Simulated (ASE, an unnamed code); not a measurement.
## Convergence of a linear-scaling basis for ThTi2O6 (C2/m) (108 atoms)

Aim: test how closely localised support functions follow the reference on ThTi2O6 (C2/m) (108 atoms), and at what cost. A setting counts as converged where the r.m.s. difference of forces stays under 1 % of the r.m.s. force.

Calculated with the unnamed code; Kohn-Sham DFT, PBEsol, PAW (set soft_2), plane waves.

## 1. The structure

The cell holds 108 atoms: 12 Th, 24 Ti and 72 O. Its edges and angles: a = 9.822 Å, b = 11.472 Å, c = 14.072 Å, α = 90.0°, β = 118.8°, γ = 90.0°. It derives from ThTi2O6 (C2/m), repeated 1×3×2. ThTi2O6, space group C2/m, structure from the Crystallography Open Database, 1 x 3 x 2 conventional cells; every coordinate displaced by a Gaussian of 0.02 Å.

Before any run, some limits are plain. The Brillouin zone is sampled at Γ only, in a cell whose shortest periodic width is 9 Å. No spin–orbit coupling is included, so levels derived from the heavy atoms are approximate.

## 2. Plane-wave single point

The first run fixes the reference, at a cutoff of 420 eV.

input.yaml

```yaml
crystal:
  lattice:
    - [9.822, 0.0, 0.0]
    - [0.0, 11.472, 0.0]
    - [-6.78784, 0.0, 12.32665]
  atoms:
    - { symbol: Th, position: [0.99931, 0.00071, 0.99998] }
    - { symbol: Th, position: [0.49982, 0.16691, 0.00113] }
    - { symbol: Ti, position: [0.81807, 0.00028, 0.19456] }
    - { symbol: Ti, position: [0.17416, 0.00052, 0.30264] }
    - { symbol: Ti, position: [0.3213, 0.166, 0.19379] }
    - { symbol: Ti, position: [0.67748, 0.16674, 0.30226] }
    - { symbol: O, position: [0.79685, 0.16608, 0.20401] }
    - { symbol: O, position: [0.2023, 0.16512, 0.29505] }
    - { symbol: O, position: [0.30454, 0.00145, 0.20637] }
    - { symbol: O, position: [0.7007, 0.00052, 0.29388] }
    - { symbol: O, position: [0.97324, 0.99662, 0.15606] }
    - { symbol: O, position: [0.02387, 0.00066, 0.34052] }
    - { symbol: O, position: [0.47672, 0.16632, 0.15706] }
    - { symbol: O, position: [0.5249, 0.16698, 0.34124] }
    - { symbol: O, position: [0.66227, 0.00044, 0.05921] }
    - { symbol: O, position: [0.34002, 0.99916, 0.44093] }
    - { symbol: O, position: [0.16368, 0.16633, 0.05727] }
    - { symbol: O, position: [0.83582, 0.16404, 0.43975] }
    - { symbol: Th, position: [0.00021, 0.99754, 0.5006] }
    - { symbol: Th, position: [0.50299, 0.16807, 0.49747] }
    - { symbol: Ti, position: [0.81399, 0.00041, 0.69369] }
    - { symbol: Ti, position: [0.17976, 0.00121, 0.80346] }
    - { symbol: Ti, position: [0.3197, 0.16728, 0.69746] }
    - { symbol: Ti, position: [0.67717, 0.1673, 0.80348] }
    - { symbol: O, position: [0.79393, 0.1666, 0.70429] }
    - { symbol: O, position: [0.19943, 0.1668, 0.79105] }
    - { symbol: O, position: [0.29501, 0.99667, 0.7039] }
    - { symbol: O, position: [0.70252, 0.9991, 0.79248] }
    - { symbol: O, position: [0.97343, 0.99979, 0.65845] }
    - { symbol: O, position: [0.02354, 0.99851, 0.84112] }
    - { symbol: O, position: [0.47258, 0.16701, 0.65766] }
    - { symbol: O, position: [0.52356, 0.16796, 0.84252] }
    - { symbol: O, position: [0.65599, 0.99842, 0.5557] }
    - { symbol: O, position: [0.34162, 0.99853, 0.94279] }
    - { symbol: O, position: [0.16403, 0.16694, 0.55941] }
    - { symbol: O, position: [0.8413, 0.16874, 0.94232] }
    - { symbol: Th, position: [0.00017, 0.3328, 0.99999] }
    - { symbol: Th, position: [0.49965, 0.50205, 0.00169] }
    - { symbol: Ti, position: [0.82354, 0.33201, 0.1972] }
    - { symbol: Ti, position: [0.17906, 0.33272, 0.30373] }
    - { symbol: Ti, position: [0.32363, 0.49886, 0.19611] }
    - { symbol: Ti, position: [0.67862, 0.49774, 0.30482] }
    - { symbol: O, position: [0.79455, 0.50111, 0.20692] }
    - { symbol: O, position: [0.19947, 0.49918, 0.2942] }
    - { symbol: O, position: [0.2993, 0.33337, 0.2075] }
    - { symbol: O, position: [0.70201, 0.33174, 0.29315] }
    - { symbol: O, position: [0.97397, 0.33531, 0.15639] }
    - { symbol: O, position: [0.03024, 0.33842, 0.34456] }
    - { symbol: O, position: [0.4777, 0.49752, 0.15873] }
    - { symbol: O, position: [0.52441, 0.50154, 0.34329] }
    - { symbol: O, position: [0.66203, 0.33009, 0.05721] }
    - { symbol: O, position: [0.34385, 0.3354, 0.44303] }
    - { symbol: O, position: [0.15882, 0.50057, 0.05734] }
    - { symbol: O, position: [0.83853, 0.49995, 0.44072] }
    - { symbol: Th, position: [0.99551, 0.32916, 0.4976] }
    - { symbol: Th, position: [0.50066, 0.50134, 0.50162] }
    - { symbol: Ti, position: [0.82134, 0.3289, 0.69822] }
    - { symbol: Ti, position: [0.17831, 0.33464, 0.80246] }
    - { symbol: Ti, position: [0.32083, 0.50081, 0.69677] }
    - { symbol: Ti, position: [0.67807, 0.49958, 0.79858] }
    - { symbol: O, position: [0.79629, 0.50245, 0.70397] }
    - { symbol: O, position: [0.20159, 0.50013, 0.79714] }
    - { symbol: O, position: [0.29531, 0.3337, 0.70573] }
    - { symbol: O, position: [0.70366, 0.33658, 0.7957] }
    - { symbol: O, position: [0.97276, 0.33463, 0.65673] }
    - { symbol: O, position: [0.02637, 0.33452, 0.84429] }
    - { symbol: O, position: [0.47617, 0.49854, 0.65692] }
    - { symbol: O, position: [0.52678, 0.50028, 0.84117] }
    - { symbol: O, position: [0.66256, 0.33619, 0.56046] }
    - { symbol: O, position: [0.33738, 0.33372, 0.94235] }
    - { symbol: O, position: [0.16086, 0.50114, 0.55864] }
    - { symbol: O, position: [0.83968, 0.50206, 0.94316] }
    - { symbol: Th, position: [0.00188, 0.66538, 0.00223] }
    - { symbol: Th, position: [0.50091, 0.8313, 0.00174] }
    - { symbol: Ti, position: [0.82369, 0.66594, 0.19966] }
    - { symbol: Ti, position: [0.17996, 0.66372, 0.30302] }
    - { symbol: Ti, position: [0.32446, 0.83166, 0.19722] }
    - { symbol: Ti, position: [0.67738, 0.83328, 0.30201] }
    [... 24 atom lines left out ...]
    - { symbol: O, position: [0.4719, 0.82995, 0.65523] }
    - { symbol: O, position: [0.52691, 0.83086, 0.84185] }
    - { symbol: O, position: [0.658, 0.66862, 0.55898] }
    - { symbol: O, position: [0.3374, 0.66475, 0.94067] }
    - { symbol: O, position: [0.16066, 0.83219, 0.55641] }
    - { symbol: O, position: [0.83527, 0.83112, 0.94072] }
kpoints:
  mp_grid: { grid: [1, 1, 1] }
hamiltonian:
  xc: pbesol
scf:
  occupations: { method: fermi_dirac, width: 0.05 }
output:
  forces: true
  stress: true
  populations: true
  dos:
    method: { smearing: { sigma: 0.15 } }
    de: 0.1
    projected: { site_lists: { O: [O], Th: [Th], Ti: [Ti] } }
  eigenvalues: true
  write_density: true
  write_potential: true
  volumetric_format: npy
```

Started as:

```console
dft run input.yaml --threads 4 --pin off --max-ram 15872MiB --backend cpu --events-out ev --progress --plain --runs-dir out
```

Numbers of over 12 decimals in the logs are rounded to 6 here.

The log of the run:

```text
Th: projections on atomic orbitals take those of the free atom [Xe 4f14 5d10] 5f0 6s2 6p6 6d2 7s2, of charge +0.00 (hamiltonian.pseudopotentials.projection_atoms); the dataset's partial waves leave at most 9.8e-5 of an orbital's norm unspanned inside its sphere
Engine: dft, aarch64-unknown-linux-gnu
Pseudopotentials: kind: paw
Pseudopotential: Th, paw, valence charge 12, recommended cutoff 420 eV (normal), Th.paw
Pseudopotential: Ti, paw, valence charge 12, recommended cutoff 420 eV (normal), Ti.paw
Pseudopotential: O, paw, valence charge 6, recommended cutoff 420 eV (normal), O.paw
[... 3 lines on functional and potentials left out ...]
Crystal: 108 atoms, lattice volume = 1388.942 Å³
Basis set: ecut = 420 eV, 27193 PW (Γ), exchange–correlation on 144×160×192 points (8 copies of the dense FFT grid, shifted against one another)
Bands: 540, of which v1, the nominal top of the filled ones, is band 432 counted from 1 (431 counted from 0)
Symmetry: 1 space group operations
Space group: P1 (ITA 1), of the structure as read, at distance tolerance 1.1e-4 Å
k-points: 1
[... 10 lines on functional and potentials left out ...]
Initial density: superposition of atomic densities (neutral atoms: chi_scale 0, normalization atom), corrected by the library's trained network
Initial wavefunctions: pseudopotential atomic-orbital guess
Functional: x = pbesol(κ = 0.804, μ = 0.123457), c = pbesol(β = 0.046)
SCF iter   1: F=—  HF=-256606.746538 eV  |F-HF|=—  |Δ(HF+E_count)|=         —  Δρ=1.67e-2  dr2=3.22e0  ethr=1.77e-3  ⟨swp⟩=5.0  Hψ=2077  notcnv=0  defer=14
preconditioner: auto → Resta (q_TF=auto, 2.521 Å⁻¹)  ε∞=6.4  [insulator: Δε(μ)=2.995 eV  Ē_g=10.941 eV  σ=0.050 eV  W_gap=1.00  n_scr=362 (ndim 8)  ℏωp=25.4 eV  f_vac=0.076  D(μ)=0.00/eV (n_scr^D=0)  ε∞_Penn≈6.4]
SCF iter   2: F=—  HF=-256606.142674 eV  |F-HF|=—  |Δ(HF+E_count)|=   6.04e-1  Δρ=6.76e-3  dr2=5.85e-1  ethr=3.73e-4  ⟨swp⟩=2.0  Hψ=935  notcnv=0  defer=99
SCF iter   3: F=—  HF=-256606.041510 eV  |F-HF|=—  |Δ(HF+E_count)|=   1.01e-1  Δρ=1.92e-3  dr2=4.10e-2  ethr=6.77e-5  ⟨swp⟩=3.0  Hψ=667  notcnv=0  defer=99
SCF iter   4: F=—  HF=-256606.041488 eV  |F-HF|=—  |Δ(HF+E_count)|=   2.20e-5  Δρ=7.20e-4  dr2=5.70e-3  ethr=4.75e-6  ⟨swp⟩=2.0  Hψ=742  notcnv=0  defer=99
SCF iter   5: F=—  HF=-256606.043539 eV  |F-HF|=—  |Δ(HF+E_count)|=   2.05e-3  Δρ=3.77e-4  dr2=1.93e-3  ethr=6.60e-7  ⟨swp⟩=2.0  Hψ=765  notcnv=0  defer=99
SCF iter   6: F=—  HF=-256606.043370 eV  |F-HF|=—  |Δ(HF+E_count)|=   1.69e-4  Δρ=9.61e-5  dr2=1.58e-4  ethr=2.23e-7  ⟨swp⟩=2.0  Hψ=657  notcnv=0  defer=99
SCF iter   7: F=—  HF=-256606.043493 eV  |F-HF|=—  |Δ(HF+E_count)|=   1.22e-4  Δρ=7.03e-5  dr2=7.03e-5  ethr=1.83e-8  ⟨swp⟩=2.0  Hψ=748  notcnv=0  defer=99
SCF iter   8: F=—  HF=-256606.045149 eV  |F-HF|=—  |Δ(HF+E_count)|=   1.66e-3  Δρ=2.35e-5  dr2=8.36e-6  ethr=8.13e-9  ⟨swp⟩=2.0  Hψ=864  notcnv=0  defer=99
SCF iter   9: F=—  HF=-256606.045154 eV  |F-HF|=—  |Δ(HF+E_count)|=   4.73e-6  Δρ=8.13e-6  dr2=1.27e-6  ethr=9.68e-10  ⟨swp⟩=2.0  Hψ=657  notcnv=0  defer=99
SCF iter  10: F=—  HF=-256606.045155 eV  |F-HF|=—  |Δ(HF+E_count)|=   8.25e-7  Δρ=6.58e-6  dr2=6.08e-7  ethr=1.47e-10  ⟨swp⟩=2.0  Hψ=851  notcnv=0  defer=99
SCF iter  11: F=—  HF=-256606.045155 eV  |F-HF|=—  |Δ(HF+E_count)|=   3.23e-9  Δρ=4.00e-6  dr2=2.25e-7  ethr=7.03e-11  ⟨swp⟩=2.0  Hψ=870  notcnv=0  defer=99
SCF iter  12: F=-256606.045155 eV  HF=-256606.045155 eV  |F-HF|=1.30e-8  |Δ(HF+E_count)|=   1.18e-8  Δρ=9.87e-7  dr2=1.13e-8  ethr=1.16e-11  ⟨swp⟩=21.0  Hψ=4199  notcnv=0
SCF 1 converged in 12 iterations: F = -256606.045155 eV  dr2 = 1.13e-8
  greatest PAW one-centre occupation: 0.999 electrons in one spin orbital (limit 2), on the Ti atom at site 59 (counted from 0), in its partial waves of l = 0
SCF converged after 12 iterations
Free energy (F): -256606.045155 eV
Harris-Foulkes:  -256606.045155 eV  (|F-HF|=1.30e-8)
Internal energy: -256606.045155 eV  (E = F + TS)
E sigma→0 (E₀):  -256606.045155 eV
Fermi energy:    9.980287 eV
--- Per-component energies (eV) ---
  E_band       = -5257.717090
  E_kinetic    = 21886.996989
  E_local      = -59759.213289  (includes V_loc(G=0)·N_el)
  E_nonlocal   = 5481.654977
  E_hartree    = 23056.386346
  E_xc         = -12246.827745
  E_vxc        = -11842.482552  (∫ρ·V_xc dr)
  E_paw        = -177932.484558  (= ΣΔE_a)
  E_vpaw       = -7137.626060  (= ΣTr[D̂ρ^β])
  E_aug_tail   = 0.178726  (compensation charges beyond the density's cutoff)
  E_ewald      = -57100.270498
  E_core_change = 7.533896  (= ΣΔE_core)
  E_smearing   = -0.000000  (= −TS)
  E_closure    = 0.000000  (closes the sum)
  Σ components = -256606.045155   (vs F -256606.045155, Δ=0.00e0)
--- Forces (eV/Å), atoms counted from 1 ---
  atom   1  Th     0.17735997    -0.49568641    -0.27362121
  atom   2  Th     0.03411056     0.21180748    -0.22324561
  atom   3  Ti     1.33770680    -0.17578634     1.48634604
  atom   4  Ti     0.03222779    -0.52678097    -0.55239680
  atom   5  Ti     0.66764183    -0.24402119     1.47116368
  atom   6  Ti    -0.92835175    -0.10342250    -1.19682713
  atom   7  O     -1.21272789     0.21103608     0.37971516
  atom   8  O      1.26506287     0.52568723    -0.28769502
  atom   9  O     -1.40557119    -0.27147547     0.01774556
  atom  10  O      1.27908153    -0.49866521    -0.25058799
  atom  11  O      0.94820826     0.19216463    -1.14153937
  atom  12  O     -1.58735228     0.07304346     1.49400365
  atom  13  O      0.97317521     0.04981367    -1.08093534
  atom  14  O     -0.94824716     0.08795967     1.17870698
[...]
atom 107  O     -1.15001650     0.07928181    -0.95336537
  atom 108  O      1.32998625     0.34306504     1.49979562
  max |Σ_I F_I| component: 7.86e-6 eV/Å
--- Stress (GPa, compression-positive) ---
       -3.636775       0.025524       2.284197
        0.025524      -0.926426      -0.039606
        2.284197      -0.039606       1.187816
  P = ⅓ Tr σ = -1.1251 GPa (-11.251 kbar)
--- Band table (eV) ---
  k-point 0: bands = ["-47.5615", "-47.4453", "-47.3787", "-47.3393", [... 524 levels ...], "13.6637", "13.6794", "13.6896", "13.7027", "13.7136", "13.7189", "13.7416", "13.7475", "13.7703", "13.7983", "13.8091", "13.8169"]
--- Löwdin populations: 108 sites ---
  site symbol       q [e]
     0     Th     10.8388
     1     Th     10.8605
     2     Ti     10.7185
[...]
107      O      6.5137
  spilling = 0.003267 (of n_electrons = 864.000000)
```

Run time: 55 s. Hardware: 4 threads of Arm Neoverse V1, shared host; peak memory 2.3 GiB.

In the SCF lines HF is the Harris–Foulkes energy and dr2 the Hartree energy of the density residual, in eV; the loop may stop once dr2 is under the threshold and the program's other checks hold. Hψ counts applications of the Hamiltonian.

Numbers from this run:

| Quantity | Value |
| --- | --- |
| free energy | -256606.0452 eV |
| free energy per atom | -2375.9819 eV/atom |
| SCF cycles | 12 |
| pressure | -1.125 GPa |
| r.m.s. force component | 0.8199 eV/Å |
| longest force | 2.512 eV/Å |
| Fermi energy | 9.98 eV |
| gap (highest filled to lowest empty level) | 3.126 eV |
| spilling of the projection | 0.003267 |

Neighbours are counted within 2.64 Å (O-Ti), 3.18 Å (O-Th).

Length of the force by element and coordination:

```tsv
element	coordination	atoms	mean length of the force (eV/Å)	spread	least	most
O	all	72	1.47	0.335	0.557	2.30
O	3	48	1.50	0.385	0.557	2.30
O	4	24	1.40	0.185	1.03	1.95
Th	all	12	0.707	0.302	0.127	1.25
Ti	all	24	1.35	0.417	0.666	2.51
```

Löwdin charges by element and coordination (they lack the spilled electrons, 0.026 e an atom on average):

```tsv
element	coordination	atoms	mean charge (e)	spread	least	most
O	all	72	-0.583	0.0643	-0.681	-0.491
O	3	48	-0.541	0.031	-0.590	-0.491
O	4	24	-0.666	0.0078	-0.681	-0.651
Th	all	12	1.15	0.0152	1.12	1.17
Ti	all	24	1.29	0.0078	1.28	1.31
```

Density of states as counts of states in windows of 1 eV (from the Fermi level), total and the larger projections:

```tsv
from (eV)	to (eV)	total	O p	Ti d
-14	-7	0.0	0.0	0.0
-7	-6	0.6	0.4	0.1
-6	-5	83.8	57.7	14.7
-5	-4	114.2	82.8	19.9
-4	-3	86.5	68.5	8.6
-3	-2	106.6	94.1	4.6
-2	-1	40.2	36.3	1.0
-1	1	0.0	0.0	0.0
1	2	21.0	1.8	17.8
2	3	119.0	17.0	89.2
```

Between -26 and -14 eV lie 216 more states.

The stored curve holds about 648 of the 864 electrons; the rest, give or take the few that broadening carries across the Fermi level, lie in deeper levels below its range.

The levels nearest the highest filled one (over half full), pooled over k-points and spins:

```tsv
level less the highest filled one (eV)	occupation
-0.174	2
-0.162	2
-0.107	2
-0.0733	2
-0.0168	2
0	2
3.13	0
3.17	0
3.19	0
3.22	0
3.31	0
3.37	0
```

Electrostatic potential energy in the ac plane at fractional y = 0.000, with atoms of Th and Ti and O within 0.2 Å of it. With pseudopotentials it is smooth inside the atoms' cores, unlike the true potential.

Values in eV, 13 rows by 16 columns, each cell a mean:
```
-31  -3  11  14   2 -30 -14  12  13  14  15  15  13   6 -22 -43
-18  -8   4  -5  -7   0  12  14  15  15  15  12  11  10   7   1
-15  -9 -27 -26  -5  11  14  15  16  15  -6 -33  -6   8   8  -5
  0   2  -3   1 -21 -22  11  16  16  15   5   0 -14 -25 -13   2
-12  10  11   7  -3   9  15  15  15  14  10  -4 -19 -12  -6 -32
-25 -21   2  12  14  15  15  14  13   3 -29 -16  11  13   8  -8
-49 -26   6  13  13  -2  -2  11  11   5   1  13  13   8 -18 -49
 -8   4  12  10  -7 -26   0  13  14  15  15  14  13   7  -7 -16
-34 -15 -15 -23  -7  11  14  15  15  15   8 -10   0  12  11  -6
  5  -9 -22 -11   0  -5  10  16  15  14 -10 -19  -2  -8  -5   4
-16   9  10   7 -24 -15  12  15  15  15  12   0 -25 -27 -12 -20
 -4   1   7  12  14  15  15  15  14  12  -4 -13  -1   6   2 -13
-48 -36   1  12  15  14  12  12  12   0 -24  -3  14  12  -2 -34
```
Columns run along a (9.8 Å; values clipped at the 3rd and 97th percentile), rows up along c (14.1 Å). Atoms in or near the plane, at fractional coordinates: Th at (0.00, 0.00), Ti at (0.82, 0.19), Ti at (0.17, 0.30), O at (0.30, 0.21), O at (0.70, 0.29), O at (0.97, 0.16), O at (0.02, 0.34), O at (0.66, 0.06), O at (0.34, 0.44), Th at (0.00, 0.50), Ti at (0.81, 0.69), Ti at (0.18, 0.80), O at (0.30, 0.70), O at (0.70, 0.79) and more.

Valence density in the ac plane at fractional y = 0.000, with atoms of Th and Ti and O within 0.2 Å of it. It is the smooth field of the valence electrons, not physical close to the nuclei.

Ten even steps from '0' (0.02 × 1e0 e/Å³) to '9' (9.38 × 1e0 e/Å³), each cell a mean:
```
1100000013420000000000000111
0000000136410000000000000011
1210000111000000000000000000
6631144200000000000011000002
3213896100000000002563000012
0003541001000000003431001000
1000000255100000000001575100
4100001452000000000015983125
3000000000000000000012210145
0000000000000000002310000011
1110000000000000147510000001
0110000000000000122100000011
1100000013420000000000000111
0000000146410000000000000011
1210000121000000000000000000
6631243100000000000011000002
4213895100000000002562000012
0013531001100000003420001000
0000000256200000000001476200
4100001353000000000004984125
3000000000000000000012210156
0000000000000000002320000011
1110000000000000037520000001
0110000000000000122100000011
```
Columns run along a (9.8 Å), rows up along c (14.1 Å). Atoms in or near the plane, at fractional coordinates: Th at (0.00, 0.00), Ti at (0.82, 0.19), Ti at (0.17, 0.30), O at (0.30, 0.21), O at (0.70, 0.29), O at (0.97, 0.16), O at (0.02, 0.34), O at (0.66, 0.06), O at (0.34, 0.44), Th at (0.00, 0.50), Ti at (0.81, 0.69), Ti at (0.18, 0.80), O at (0.30, 0.70), O at (0.70, 0.79) and more.

Mean Löwdin charges: O -0.58, Th +1.15, Ti +1.29 e (they miss 0.33 % of the electrons, so they add up to more than the cell's charge). The largest share in the top eV of filled states is O p (91 % of the projected weight), and in the lowest eV of empty states Ti d (79 % of the projected weight).

(Continued in part 2 of 2.)

[Logs are printed without paths, hosts, clocks, repeated set-up lines and the standing remarks that a program may print on its own settings, such as how far it seeks lower states.]

[Hosts, paths, dates, database ids (printed as entryN), source tags and the programs' standing remarks are cut or masked in the printed files.]
